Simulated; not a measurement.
## V_O (site 1) (−1) in a 72-atom cell of AlPO4 (P3_121)

One charge state (−1) of a vacancy in AlPO4 (P3_121), run in a cell of 72 host atoms with 1 O taken out.

Main program and level: unnamed code; plane-wave PAW DFT, PBEsol; relaxation and single points of a defect supercell at fixed charge in a uniform background.

### 1. Starting point

The cell holds 71 atoms: 12 Al, 12 P and 47 O. Cell: a = 9.958 Å, b = 9.958 Å, c = 11.022 Å, α = 90.0°, β = 90.0°, γ = 120.0°. It derives from AlPO4 (space group P3_121). Nearest the centre at fractional (0.293, 0.421, 0.450): P6 at 1.54 Å, Al18 at 1.75 Å, O9 at 2.48 Å, O12 at 2.50 Å, O17 at 2.53 Å, O30 at 2.81 Å, O15 at 2.85 Å, O28 at 2.90 Å. The cell carries charge −1.

The host's dielectric constants go in as inputs: (2.41, 2.41, 2.45) for the electrons alone, 4.71 with the ions, from a response run on this crystal (DFPT, PBEsol) at that run's own cell.

The cell's shortest repeat is 10.0 Å.

The run is spin-polarised, with the moment locked to 1 μB.

### 2. Relaxing the atoms, PBEsol

Each atom starts 0.05 Å or so off its site in a random direction. Forces are taken at one point at (¼, ¼, ¼). The cell holds 1 electron more than the neutral one, with a uniform background that keeps it neutral on the whole. The electron count is odd, so at least one spin is unpaired; this run locks the moment at 1 μB.

Contents of qm1_M1.relax/input.yaml:

```yaml
crystal:
  lattice:
    - [9.957685, 6.0e-08, 0.0]
    - [-4.97884255, 8.62360814, 0.0]
    - [0.0, 0.0, 11.02217119]
  atoms:
    - { symbol: Al, position: [0.23358586, 0.0, 0.33333333] }
    - { symbol: Al, position: [0.0, 0.23358586, 0.66666667] }
    - { symbol: Al, position: [0.26641414, 0.26641414, 0.0] }
    - { symbol: P, position: [0.23366027, 0.0, 0.83333333] }
    - { symbol: P, position: [0.0, 0.23366027, 0.16666667] }
    - { symbol: P, position: [0.26633973, 0.26633973, 0.5] }
    - { symbol: O, position: [0.12864731, 0.20722959, 0.11620082] }
    - { symbol: O, position: [0.07858228, 0.37135269, 0.78286749] }
    - { symbol: O, position: [0.42141772, 0.29277041, 0.55046584] }
    - { symbol: O, position: [0.37135269, 0.07858228, 0.21713251] }
    - { symbol: O, position: [0.20722959, 0.12864731, 0.88379918] }
    - { symbol: O, position: [0.20768201, 0.14553231, 0.3975139] }
    - { symbol: O, position: [0.35446769, 0.0621497, 0.73084723] }
    - { symbol: O, position: [0.4378503, 0.29231799, 0.06418056] }
    - { symbol: O, position: [0.0621497, 0.35446769, 0.26915277] }
    - { symbol: O, position: [0.29231799, 0.4378503, 0.93581944] }
    - { symbol: O, position: [0.14553231, 0.20768201, 0.6024861] }
    - { symbol: Al, position: [0.23358586, 0.5, 0.33333333] }
    - { symbol: Al, position: [0.0, 0.73358586, 0.66666667] }
    - { symbol: Al, position: [0.26641414, 0.76641414, 0.0] }
    - { symbol: P, position: [0.23366027, 0.5, 0.83333333] }
    - { symbol: P, position: [0.0, 0.73366027, 0.16666667] }
    - { symbol: P, position: [0.26633973, 0.76633973, 0.5] }
    - { symbol: O, position: [0.12864731, 0.70722959, 0.11620082] }
    - { symbol: O, position: [0.29277041, 0.92141772, 0.44953416] }
    - { symbol: O, position: [0.07858228, 0.87135269, 0.78286749] }
    - { symbol: O, position: [0.42141772, 0.79277041, 0.55046584] }
    - { symbol: O, position: [0.37135269, 0.57858228, 0.21713251] }
    - { symbol: O, position: [0.20722959, 0.62864731, 0.88379918] }
    - { symbol: O, position: [0.20768201, 0.64553231, 0.3975139] }
    - { symbol: O, position: [0.35446769, 0.5621497, 0.73084723] }
    - { symbol: O, position: [0.4378503, 0.79231799, 0.06418056] }
    - { symbol: O, position: [0.0621497, 0.85446769, 0.26915277] }
    - { symbol: O, position: [0.29231799, 0.9378503, 0.93581944] }
    - { symbol: O, position: [0.14553231, 0.70768201, 0.6024861] }
    - { symbol: Al, position: [0.73358586, 0.0, 0.33333333] }
    - { symbol: Al, position: [0.5, 0.23358586, 0.66666667] }
    - { symbol: Al, position: [0.76641414, 0.26641414, 0.0] }
    - { symbol: P, position: [0.73366027, 0.0, 0.83333333] }
    - { symbol: P, position: [0.5, 0.23366027, 0.16666667] }
    - { symbol: P, position: [0.76633973, 0.26633973, 0.5] }
    - { symbol: O, position: [0.62864731, 0.20722959, 0.11620082] }
    - { symbol: O, position: [0.79277041, 0.42141772, 0.44953416] }
    - { symbol: O, position: [0.57858228, 0.37135269, 0.78286749] }
    - { symbol: O, position: [0.92141772, 0.29277041, 0.55046584] }
    - { symbol: O, position: [0.87135269, 0.07858228, 0.21713251] }
    - { symbol: O, position: [0.70722959, 0.12864731, 0.88379918] }
    - { symbol: O, position: [0.70768201, 0.14553231, 0.3975139] }
    - { symbol: O, position: [0.85446769, 0.0621497, 0.73084723] }
    - { symbol: O, position: [0.9378503, 0.29231799, 0.06418056] }
    - { symbol: O, position: [0.5621497, 0.35446769, 0.26915277] }
    - { symbol: O, position: [0.79231799, 0.4378503, 0.93581944] }
    - { symbol: O, position: [0.64553231, 0.20768201, 0.6024861] }
    - { symbol: Al, position: [0.73358586, 0.5, 0.33333333] }
    - { symbol: Al, position: [0.5, 0.73358586, 0.66666667] }
    - { symbol: Al, position: [0.76641414, 0.76641414, 0.0] }
    - { symbol: P, position: [0.73366027, 0.5, 0.83333333] }
    - { symbol: P, position: [0.5, 0.73366027, 0.16666667] }
    - { symbol: P, position: [0.76633973, 0.76633973, 0.5] }
    - { symbol: O, position: [0.62864731, 0.70722959, 0.11620082] }
    - { symbol: O, position: [0.79277041, 0.92141772, 0.44953416] }
    - { symbol: O, position: [0.57858228, 0.87135269, 0.78286749] }
    - { symbol: O, position: [0.92141772, 0.79277041, 0.55046584] }
    - { symbol: O, position: [0.87135269, 0.57858228, 0.21713251] }
    - { symbol: O, position: [0.70722959, 0.62864731, 0.88379918] }
    - { symbol: O, position: [0.70768201, 0.64553231, 0.3975139] }
    - { symbol: O, position: [0.85446769, 0.5621497, 0.73084723] }
    - { symbol: O, position: [0.9378503, 0.79231799, 0.06418056] }
    - { symbol: O, position: [0.5621497, 0.85446769, 0.26915277] }
    - { symbol: O, position: [0.79231799, 0.9378503, 0.93581944] }
    - { symbol: O, position: [0.64553231, 0.70768201, 0.6024861] }
  host:
    repeats: [2, 2, 1]
    atoms:
      - { symbol: Al, position: [0.46717172, 0.0, 0.33333333] }
      - { symbol: Al, position: [0.0, 0.46717172, 0.66666667] }
      # ... 16 more atoms of the perfect host
total_charge: -1
basis:
  ecutwfc: 420
  xc_grid: 2
hamiltonian:
  xc: pbesol
kpoints:
  mp_grid: { grid: [1, 1, 1], shift: [0.25, 0.25, 0.25] }
magnetization:
  spin_polarized: true
  initial_magnetization: 1
  spin_locking: { lock_magnetization: hard }
scf:
  occupations: { method: fixed }
  max_iter: 100
output:
  forces: true
  charged_corrections:
    epsilon: [2.41, 2.41, 2.45]
    static_epsilon: 4.71
    defect_position: [0.29277, 0.421418, 0.449534]
relax:
  f_tol: 0.02
  max_steps: 80
  random_displacement: { amplitude: 0.05, seed: 1053 }
checkpoint:
  write: "../qm1_M1.relax.run"
  compress: false
  write_wavefunctions: true
  write_every: 100000
```

Run with:

```console
> dft run input.yaml --threads 4 --pin off --max-ram 7536MiB --backend cpu --events-out ev --progress --plain --runs-dir out
```

Numbers of over 12 decimals in the logs are rounded to 6 here.

What it wrote:

```text
[... repeated set-up lines and file paths are left out, and long positions are rounded to six places ...]
Engine: dft, aarch64-unknown-linux-gnu
Pseudopotentials: kind: paw
Pseudopotential: Al, paw, valence charge 3, recommended cutoff 420 eV (normal), Al.paw
Pseudopotential: P, paw, valence charge 5, recommended cutoff 420 eV (normal), P.paw
Pseudopotential: O, paw, valence charge 6, recommended cutoff 420 eV (normal), O.paw
Functional definition: PBEsol
  exchange = pbesol_x
  correlation = pbesol_c
Crystal: 71 atoms, lattice volume = 946.487 Å³
Basis set: ecut = 420 eV, 18493 PW (Γ), exchange–correlation on 144×144×150 points (8 copies of the dense FFT grid, shifted against one another)
Bands: 261, of which v1, the nominal top of the filled ones, is band 190 counted from 1 (189 counted from 0)
Symmetry: 1 space group operations
k-points: 1
Non-local potential: Al, projectors of the file, l = 0: 2, l = 1: 2, l = 2: 1
Non-local potential: P, projectors of the file, l = 0: 2, l = 1: 2, l = 2: 2
Non-local potential: O, projectors of the file, l = 0: 2, l = 1: 2, l = 2: 1
PAW form: soft (Blöchl's): semilocal exchange-correlation on the pseudo side does not see the compensation charge
PAW frozen core: Al, regenerated for the run's functional, and the local potential with it (the file was generated under x = pbe(κ = 0.804, μ = 0.219515), c = pbe(β = 0.066725))
PAW frozen core: P, regenerated for the run's functional, and the local potential with it (the file was generated under x = pbe(κ = 0.804, μ = 0.219515), c = pbe(β = 0.066725))
PAW frozen core: O, regenerated for the run's functional, and the local potential with it (the file was generated under x = pbe(κ = 0.804, μ = 0.219515), c = pbe(β = 0.066725))
PAW one-centre angular grid: Al, 110 points (default); XC on 64 Gauss nodes
PAW one-centre angular grid: P, 110 points (default); XC on 64 Gauss nodes
PAW one-centre angular grid: O, 110 points (default); XC on 64 Gauss nodes
Initial density: superposition of atomic densities (chi_scale 0.1, normalization cell, long waves kept (reshape's long-wave potential 0.17 eV rms))
Starting moments: Σ|m| = 1 μB on 71 of 71 sites
Initial wavefunctions: pseudopotential atomic-orbital guess
Functional: x = pbesol(κ = 0.804, μ = 0.123457), c = pbesol(β = 0.046)
SCF iter   1: F=—  HF=-41623.767572 eV  |F-HF|=—  |Δ(HF+E_count)|=         —  Δρ=5.69e-2 (↑5.62e-2 ↓5.69e-2)  dr2=1.12e2  dr2_m=9.00e-2  M=1.000 μB ∫|m|=1.019 μB  β_m=0.30  ethr=3.10e-3  ⟨swp⟩=5.0  Hψ=1730  notcnv=0  defer=134
preconditioner: auto → Resta (q_TF=auto, 2.342 Å⁻¹)  ε∞=3.2  [insulator: Δε(μ)=0.818 eV  Ē_g=13.861 eV  n_scr=212 (ndim 8)  ℏωp=20.4 eV  f_vac=0.015  ε∞_Penn≈3.2]
spin=Collinear: Resta preconditioning applied to the charge; magnetization (m = ρ↑ − ρ↓) channel mixes plain (no charge-response kernel on spin).
SCF iter   2: F=—  HF=-41597.570920 eV  |F-HF|=—  |Δ(HF+E_count)|=    2.62e1  Δρ=2.73e-2 (↑2.70e-2 ↓2.73e-2)  dr2=2.55e1  dr2_m=4.25e-2  M=1.000 μB ∫|m|=1.015 μB  β_m=0.42  ethr=3.10e-3  ⟨swp⟩=3.0  Hψ=937  notcnv=0  defer=138
SCF iter   3: F=—  HF=-41591.508957 eV  |F-HF|=—  |Δ(HF+E_count)|=    6.06e0  Δρ=1.18e-2 (↑1.17e-2 ↓1.18e-2)  dr2=2.56e0  dr2_m=2.01e-3  M=1.000 μB ∫|m|=1.039 μB  β_m=0.66  ethr=3.10e-3  ⟨swp⟩=3.0  Hψ=815  notcnv=0  defer=137
SCF iter   4: F=—  HF=-41591.347894 eV  |F-HF|=—  |Δ(HF+E_count)|=   1.61e-1  Δρ=1.38e-3 (↑1.38e-3 ↓1.32e-3)  dr2=6.43e-2  dr2_m=4.40e-4  M=1.000 μB ∫|m|=1.042 μB  β_m=0.72  ethr=6.76e-4  ⟨swp⟩=3.0  Hψ=660  notcnv=0  defer=139
SCF iter   5: F=—  HF=-41591.391018 eV  |F-HF|=—  |Δ(HF+E_count)|=   4.31e-2  Δρ=6.22e-4 (↑6.22e-4 ↓6.17e-4)  dr2=1.19e-2  dr2_m=2.58e-5  M=1.000 μB ∫|m|=1.037 μB  β_m=0.75  ethr=1.70e-5  ⟨swp⟩=3.0  Hψ=849  notcnv=0  defer=139
SCF iter   6: F=—  HF=-41591.399583 eV  |F-HF|=—  |Δ(HF+E_count)|=   8.56e-3  Δρ=3.50e-4 (↑3.50e-4 ↓3.46e-4)  dr2=3.90e-3  dr2_m=1.09e-5  M=1.000 μB ∫|m|=1.037 μB  β_m=0.75  ethr=3.14e-6  ⟨swp⟩=3.0  Hψ=778  notcnv=0  defer=139
SCF iter   7: F=—  HF=-41591.400415 eV  |F-HF|=—  |Δ(HF+E_count)|=   8.32e-4  Δρ=1.10e-4 (↑1.10e-4 ↓9.84e-5)  dr2=4.27e-4  dr2_m=7.17e-6  M=1.000 μB ∫|m|=1.037 μB  β_m=0.77  ethr=1.03e-6  ⟨swp⟩=3.0  Hψ=740  notcnv=0  defer=139
SCF iter   8: F=—  HF=-41591.400953 eV  |F-HF|=—  |Δ(HF+E_count)|=   5.38e-4  Δρ=4.71e-5 (↑4.71e-5 ↓3.86e-5)  dr2=9.03e-5  dr2_m=1.08e-6  M=1.000 μB ∫|m|=1.037 μB  β_m=0.73  ethr=1.13e-7  ⟨swp⟩=3.0  Hψ=775  notcnv=0  defer=139
SCF iter   9: F=—  HF=-41591.401006 eV  |F-HF|=—  |Δ(HF+E_count)|=   5.30e-5  Δρ=1.40e-5 (↑1.40e-5 ↓1.32e-5)  dr2=6.49e-6  dr2_m=9.86e-8  M=1.000 μB ∫|m|=1.037 μB  β_m=0.73  ethr=2.64e-9  ⟨swp⟩=4.0  Hψ=1860  notcnv=0
SCF iter  10: F=-41591.401014 eV  HF=-41591.401013 eV  |F-HF|=6.55e-7  |Δ(HF+E_count)|=   7.16e-6  Δρ=4.86e-6 (↑4.86e-6 ↓4.79e-6)  dr2=7.68e-7  dr2_m=7.20e-9  M=1.000 μB ∫|m|=1.037 μB  ethr=1.71e-9  ⟨swp⟩=4.5  Hψ=1204  notcnv=0
SCF 1 converged in 10 iterations: F = -41591.401014 eV  dr2 = 7.68e-7
  greatest PAW one-centre occupation: 0.875 electrons in one spin orbital (limit 2), on the O atom at site 27 (counted from 0), in its partial waves of l = 0
relax step   1: F+E_penalty+E_count = -41591.40101385 eV  Δ(F+E_penalty+E_count) = +0.000e0 eV  max|allowed force component| = 4.796e0 eV/Å  Δτ_max = 0.0000 Å  (10 SCF iters, dr2 threshold 1.00e-5 eV, accepted)
[... the SCF cycles and remarks between the steps are left out from here to the last step ...]
relax step   2: F+E_penalty+E_count = -41593.30553348 eV  Δ(F+E_penalty+E_count) = -1.905e0 eV  max|allowed force component| = 2.966e0 eV/Å  Δτ_max = 0.1235 Å  (7 SCF iters, dr2 threshold 1.00e-4 eV, accepted)
relax step   3: F+E_penalty+E_count = -41594.71678473 eV  Δ(F+E_penalty+E_count) = -1.411e0 eV  max|allowed force component| = 5.824e-1 eV/Å  Δτ_max = 0.1929 Å  (7 SCF iters, dr2 threshold 1.00e-4 eV, accepted)
relax step   4: F+E_penalty+E_count = -41594.90407746 eV  Δ(F+E_penalty+E_count) = -1.873e-1 eV  max|allowed force component| = 5.026e-1 eV/Å  Δτ_max = 0.1395 Å  (7 SCF iters, dr2 threshold 2.12e-5 eV, accepted)
relax step   5: F+E_penalty+E_count = -41594.98749835 eV  Δ(F+E_penalty+E_count) = -8.342e-2 eV  max|allowed force component| = 2.652e-1 eV/Å  Δτ_max = 0.0457 Å  (7 SCF iters, dr2 threshold 1.58e-5 eV, accepted)
relax step   6: F+E_penalty+E_count = -41595.06125423 eV  Δ(F+E_penalty+E_count) = -7.376e-2 eV  max|allowed force component| = 4.094e-1 eV/Å  Δτ_max = 0.2000 Å  (8 SCF iters, dr2 threshold 1.96e-5 eV, accepted)
relax step   7: F+E_penalty+E_count = -41595.09627345 eV  Δ(F+E_penalty+E_count) = -3.502e-2 eV  max|allowed force component| = 2.119e-1 eV/Å  Δτ_max = 0.0616 Å  (6 SCF iters, dr2 threshold 4.67e-5 eV, accepted)
relax step   8: F+E_penalty+E_count = -41595.11025282 eV  Δ(F+E_penalty+E_count) = -1.398e-2 eV  max|allowed force component| = 1.690e-1 eV/Å  Δτ_max = 0.1304 Å  (8 SCF iters, dr2 threshold 1.20e-5 eV, accepted)
relax step   9: F+E_penalty+E_count = -41595.12374162 eV  Δ(F+E_penalty+E_count) = -1.349e-2 eV  max|allowed force component| = 7.862e-2 eV/Å  Δτ_max = 0.0360 Å  (6 SCF iters, dr2 threshold 7.66e-6 eV, accepted)
relax step  10: F+E_penalty+E_count = -41595.12821680 eV  Δ(F+E_penalty+E_count) = -4.475e-3 eV  max|allowed force component| = 9.279e-2 eV/Å  Δτ_max = 0.1118 Å  (8 SCF iters, dr2 threshold 1.34e-6 eV, accepted)
relax step  11: F+E_penalty+E_count = -41595.13142706 eV  Δ(F+E_penalty+E_count) = -3.210e-3 eV  max|allowed force component| = 3.705e-2 eV/Å  Δτ_max = 0.0132 Å  (6 SCF iters, dr2 threshold 1.86e-6 eV, accepted)
relax step  12: F+E_penalty+E_count = -41595.13148804 eV  Δ(F+E_penalty+E_count) = -6.098e-5 eV  max|allowed force component| = 4.583e-2 eV/Å  Δτ_max = 0.0356 Å  (8 SCF iters, accepted)
relax step  13: F+E_penalty+E_count = -41595.13245102 eV  Δ(F+E_penalty+E_count) = -9.630e-4 eV  max|allowed force component| = 2.385e-2 eV/Å  Δτ_max = 0.0127 Å  (7 SCF iters, accepted)
SCF iter   1: F=—  HF=-41595.135397 eV  |F-HF|=—  |Δ(HF+E_count)|=         —  Δρ=4.70e-4 (↑4.67e-4 ↓4.70e-4)  dr2=4.41e-3  dr2_m=2.11e-5  M=1.000 μB ∫|m|=1.052 μB  β_m=0.30  ethr=1.24e-5  ⟨swp⟩=6.0  Hψ=1108  notcnv=0  defer=139
SCF iter   2: F=—  HF=-41595.134764 eV  |F-HF|=—  |Δ(HF+E_count)|=   6.32e-4  Δρ=3.40e-4 (↑3.39e-4 ↓3.40e-4)  dr2=2.38e-3  dr2_m=1.20e-5  M=1.000 μB ∫|m|=1.052 μB  β_m=0.65  ethr=1.16e-6  ⟨swp⟩=2.0  Hψ=543  notcnv=0  defer=139
SCF iter   3: F=—  HF=-41595.134131 eV  |F-HF|=—  |Δ(HF+E_count)|=   6.33e-4  Δρ=6.30e-5 (↑6.30e-5 ↓6.22e-5)  dr2=9.29e-5  dr2_m=9.14e-8  M=1.000 μB ∫|m|=1.052 μB  β_m=0.59  ethr=6.29e-7  ⟨swp⟩=2.0  Hψ=751  notcnv=0  defer=139
SCF iter   4: F=—  HF=-41595.132897 eV  |F-HF|=—  |Δ(HF+E_count)|=   1.23e-3  Δρ=2.39e-5 (↑2.39e-5 ↓2.32e-5)  dr2=1.19e-5  dr2_m=4.15e-8  M=1.000 μB ∫|m|=1.052 μB  β_m=0.80  ethr=2.45e-8  ⟨swp⟩=2.5  Hψ=752  notcnv=0  defer=139
SCF iter   5: F=—  HF=-41595.132901 eV  |F-HF|=—  |Δ(HF+E_count)|=   4.10e-6  Δρ=8.81e-6 (↑8.81e-6 ↓8.81e-6)  dr2=2.40e-6  dr2_m=2.62e-9  M=1.000 μB ∫|m|=1.052 μB  β_m=0.71  ethr=3.15e-9  ⟨swp⟩=2.5  Hψ=752  notcnv=0  defer=139
SCF iter   6: F=—  HF=-41595.132901 eV  |F-HF|=—  |Δ(HF+E_count)|=   6.43e-7  Δρ=2.68e-6 (↑2.68e-6 ↓2.62e-6)  dr2=2.32e-7  dr2_m=1.68e-9  M=1.000 μB ∫|m|=1.052 μB  β_m=0.80  ethr=6.34e-10  ⟨swp⟩=3.0  Hψ=756  notcnv=0  defer=139
SCF iter   7: F=-41595.132901 eV  HF=-41595.132901 eV  |F-HF|=1.87e-8  |Δ(HF+E_count)|=   1.05e-7  Δρ=1.63e-6 (↑1.63e-6 ↓1.63e-6)  dr2=7.53e-8  dr2_m=3.73e-10  M=1.000 μB ∫|m|=1.052 μB  ethr=2.64e-11  ⟨swp⟩=5.5  Hψ=1485  notcnv=0
SCF 14 converged in 7 iterations: F = -41595.132901 eV  dr2 = 7.53e-8
relax step  14: F+E_penalty+E_count = -41595.13290063 eV  Δ(F+E_penalty+E_count) = -4.496e-4 eV  max|allowed force component| = 9.864e-3 eV/Å  Δτ_max = 0.0189 Å  (7 SCF iters, accepted)
NSCF: frozen V_eff on 1 k-points
the band table was solved once a step of the walk had ended and its energy, with any forces and stress, was formed, with the checks that follow a solve (2720 applications of the Hamiltonian). They found nothing against the state; [...]
SCF converged after 7 iterations
Stability checked in part: among states of this total moment the steps that led to this state did not find it unstable. No probe was made; neither looks for a lower state of another moment (fixed_total_moment; see scf.lower_state_search)
Magnetization: 1.0000 μB (190.0000 up, 189.0000 down)
Absolute magnetization: 1.0567 μB (∫|ρ↑−ρ↓|, with the PAW one-centre terms)
Spin contamination: 0.0027 ħ² per cell (⟨S²⟩ above its minimum at these occupations)
Per-site moments (μB) at R_I (Å): [(0.000468965, 0.706704), (-9.99926439170451e-5, 0.710777), (1.741422019159379e-5, 0.716400), [... 68 left out ...]
Free energy (F): -41595.132901 eV
Harris-Foulkes:  -41595.132901 eV  (|F-HF|=1.87e-8)
Internal energy: -41595.132901 eV  (E = F + TS)
E sigma→0 (E₀):  -41595.132901 eV
Fermi energy:    6.898366 (↑ 6.898366, ↓ 3.137082) eV
--- Per-component energies (eV) ---
  E_band       = -1856.874306
  E_kinetic    = 9601.343577
  E_local      = -24707.314299  (includes V_loc(G=0)·N_el)
  E_nonlocal   = 2766.611068
  E_hartree    = 8932.518775
  E_xc         = -4666.478465
  E_vxc        = -5519.101338  (∫ρ·V_xc dr)
  E_paw        = -19309.064131  (= ΣΔE_a)
  E_vpaw       = -1863.574004  (= ΣTr[D̂ρ^β])
  E_aug_tail   = 0.118741  (compensation charges beyond the density's cutoff)
  E_ewald      = -14215.309518
  E_core_change = 2.441353  (= ΣΔE_core)
  E_smearing   = -0.000000  (= −TS)
  E_closure    = -0.000000  (closes the sum)
  E_deformation_potential = -11.166250  (in the stress; not in F)
  Σ components = -41595.132901   (vs F -41595.132901, Δ=0.00e0)
--- Forces (eV/Å), atoms counted from 1 ---
  atom   1  Al    -0.00196621     0.00279863    -0.00056023
  atom   2  Al    -0.00315103     0.00208814     0.00385683
  [... 3 atoms left out ...]
  atom   6  P      0.00986335    -0.00601552    -0.00017194
  [... 2 atoms left out ...]
  atom   9  O     -0.00238921    -0.00182032    -0.00409153
  [... 2 atoms left out ...]
  atom  12  O     -0.00116143    -0.00307050     0.00070519
  [... 2 atoms left out ...]
  atom  15  O     -0.00244504    -0.00189615     0.00052378
  [... 1 atom left out ...]
  atom  17  O      0.00229323     0.00720355    -0.00248631
  atom  18  Al    -0.00931077     0.00983448     0.00615265
  [... 9 atoms left out ...]
  atom  28  O      0.00332021    -0.00102826     0.00205521
  [... 1 atom left out ...]
  atom  30  O      0.00225120    -0.00478667     0.00314062
  atom  31  O     -0.00234036    -0.00088951     0.00233471
  [... 13 atoms left out ...]
  atom  45  O     -0.00219720    -0.00196221    -0.00014114
  [... 26 atoms left out ...]
  max |Σ_I F_I| component: 3.70e-5 eV/Å
--- Charged-cell corrections in eV (Makov–Payne, q = -1.000 e, ε = 4.710) ---
  F (periodic)     = -41595.132901  (uncorrected; the corrections below are reported, never added to it)
  E_corr1          = +0.440740  (monopole, q²α_M/2εL)
  F Makov-Payne    = -41594.692160  (F + E_corr1; no measured alignment; for a localised charge, not one spread in a band: unchecked)
  no potential alignment in this run, which stands beside a crystal: run the host's input off dft write-host-input, and read the two finished runs by dft place-levels (neither reads a slab, a wire or a sheet, whose cell leaves a vacuum)
--- Band table (eV) ---
  k-point 0 ↑: bands = ["-18.2807", "-18.2144", "-18.2067", "-18.1761", [... 253 left out ...] "13.2985", "13.3229", "13.3766", "13.4176"]
  k-point 0 ↓: bands = ["-18.2798", "-18.2137", "-18.2054", "-18.1748", [... 253 left out ...] "13.3321", "13.3518", "13.3971", "13.4398"]
--- Relaxed structure (14 steps of the walk, 14 accepted, 0 SCFs on fresh bases) ---
  F+E_penalty+E_count = -41595.13290063 eV   max|allowed force component| = 9.864e-3 eV/Å
  atoms:
    - { symbol: Al, position: [0.231396, -0.008325, 0.334945] }
    - { symbol: Al, position: [-0.002010, 0.231087, 0.668849] }
    [... 3 atoms left out ...]
    - { symbol: P, position: [0.248196, 0.272312, 0.495354] }
    [... 2 atoms left out ...]
    - { symbol: O, position: [0.413088, 0.318703, 0.552073] }
    [... 2 atoms left out ...]
    - { symbol: O, position: [0.207770, 0.128714, 0.410669] }
    [... 2 atoms left out ...]
    - { symbol: O, position: [0.080443, 0.346953, 0.276540] }
    [... 1 atom left out ...]
    - { symbol: O, position: [0.134558, 0.191599, 0.609328] }
    - { symbol: Al, position: [0.272365, 0.475187, 0.340712] }
    [... 9 atoms left out ...]
    - { symbol: O, position: [0.350256, 0.591588, 0.200974] }
    [... 1 atom left out ...]
    - { symbol: O, position: [0.226360, 0.603565, 0.424880] }
    - { symbol: O, position: [0.354399, 0.562828, 0.730725] }
    [... 13 atoms left out ...]
    - { symbol: O, position: [0.909850, 0.290825, 0.560710] }
    [... 26 atoms left out ...]
```

Wall time 3.8 min (4 threads of Arm Neoverse V2, shared host); peak memory 2.7 GiB.

[end of part 1 of 2]

[Logs are printed without paths, hosts, clocks, repeated set-up lines and the standing remarks that a program may print on its own settings, such as how far it seeks lower states.]

[Hosts, paths, dates, database ids (printed as entryN), source tags and the programs' standing remarks are cut or masked in the printed files.]

[A defect's name tells the site on which it was built; relaxed atoms can leave that site.]

[For some hosts the program warned that the k-mesh of the response run may be too coarse for force constants and the static dielectric constant; such warnings are not shown here.]
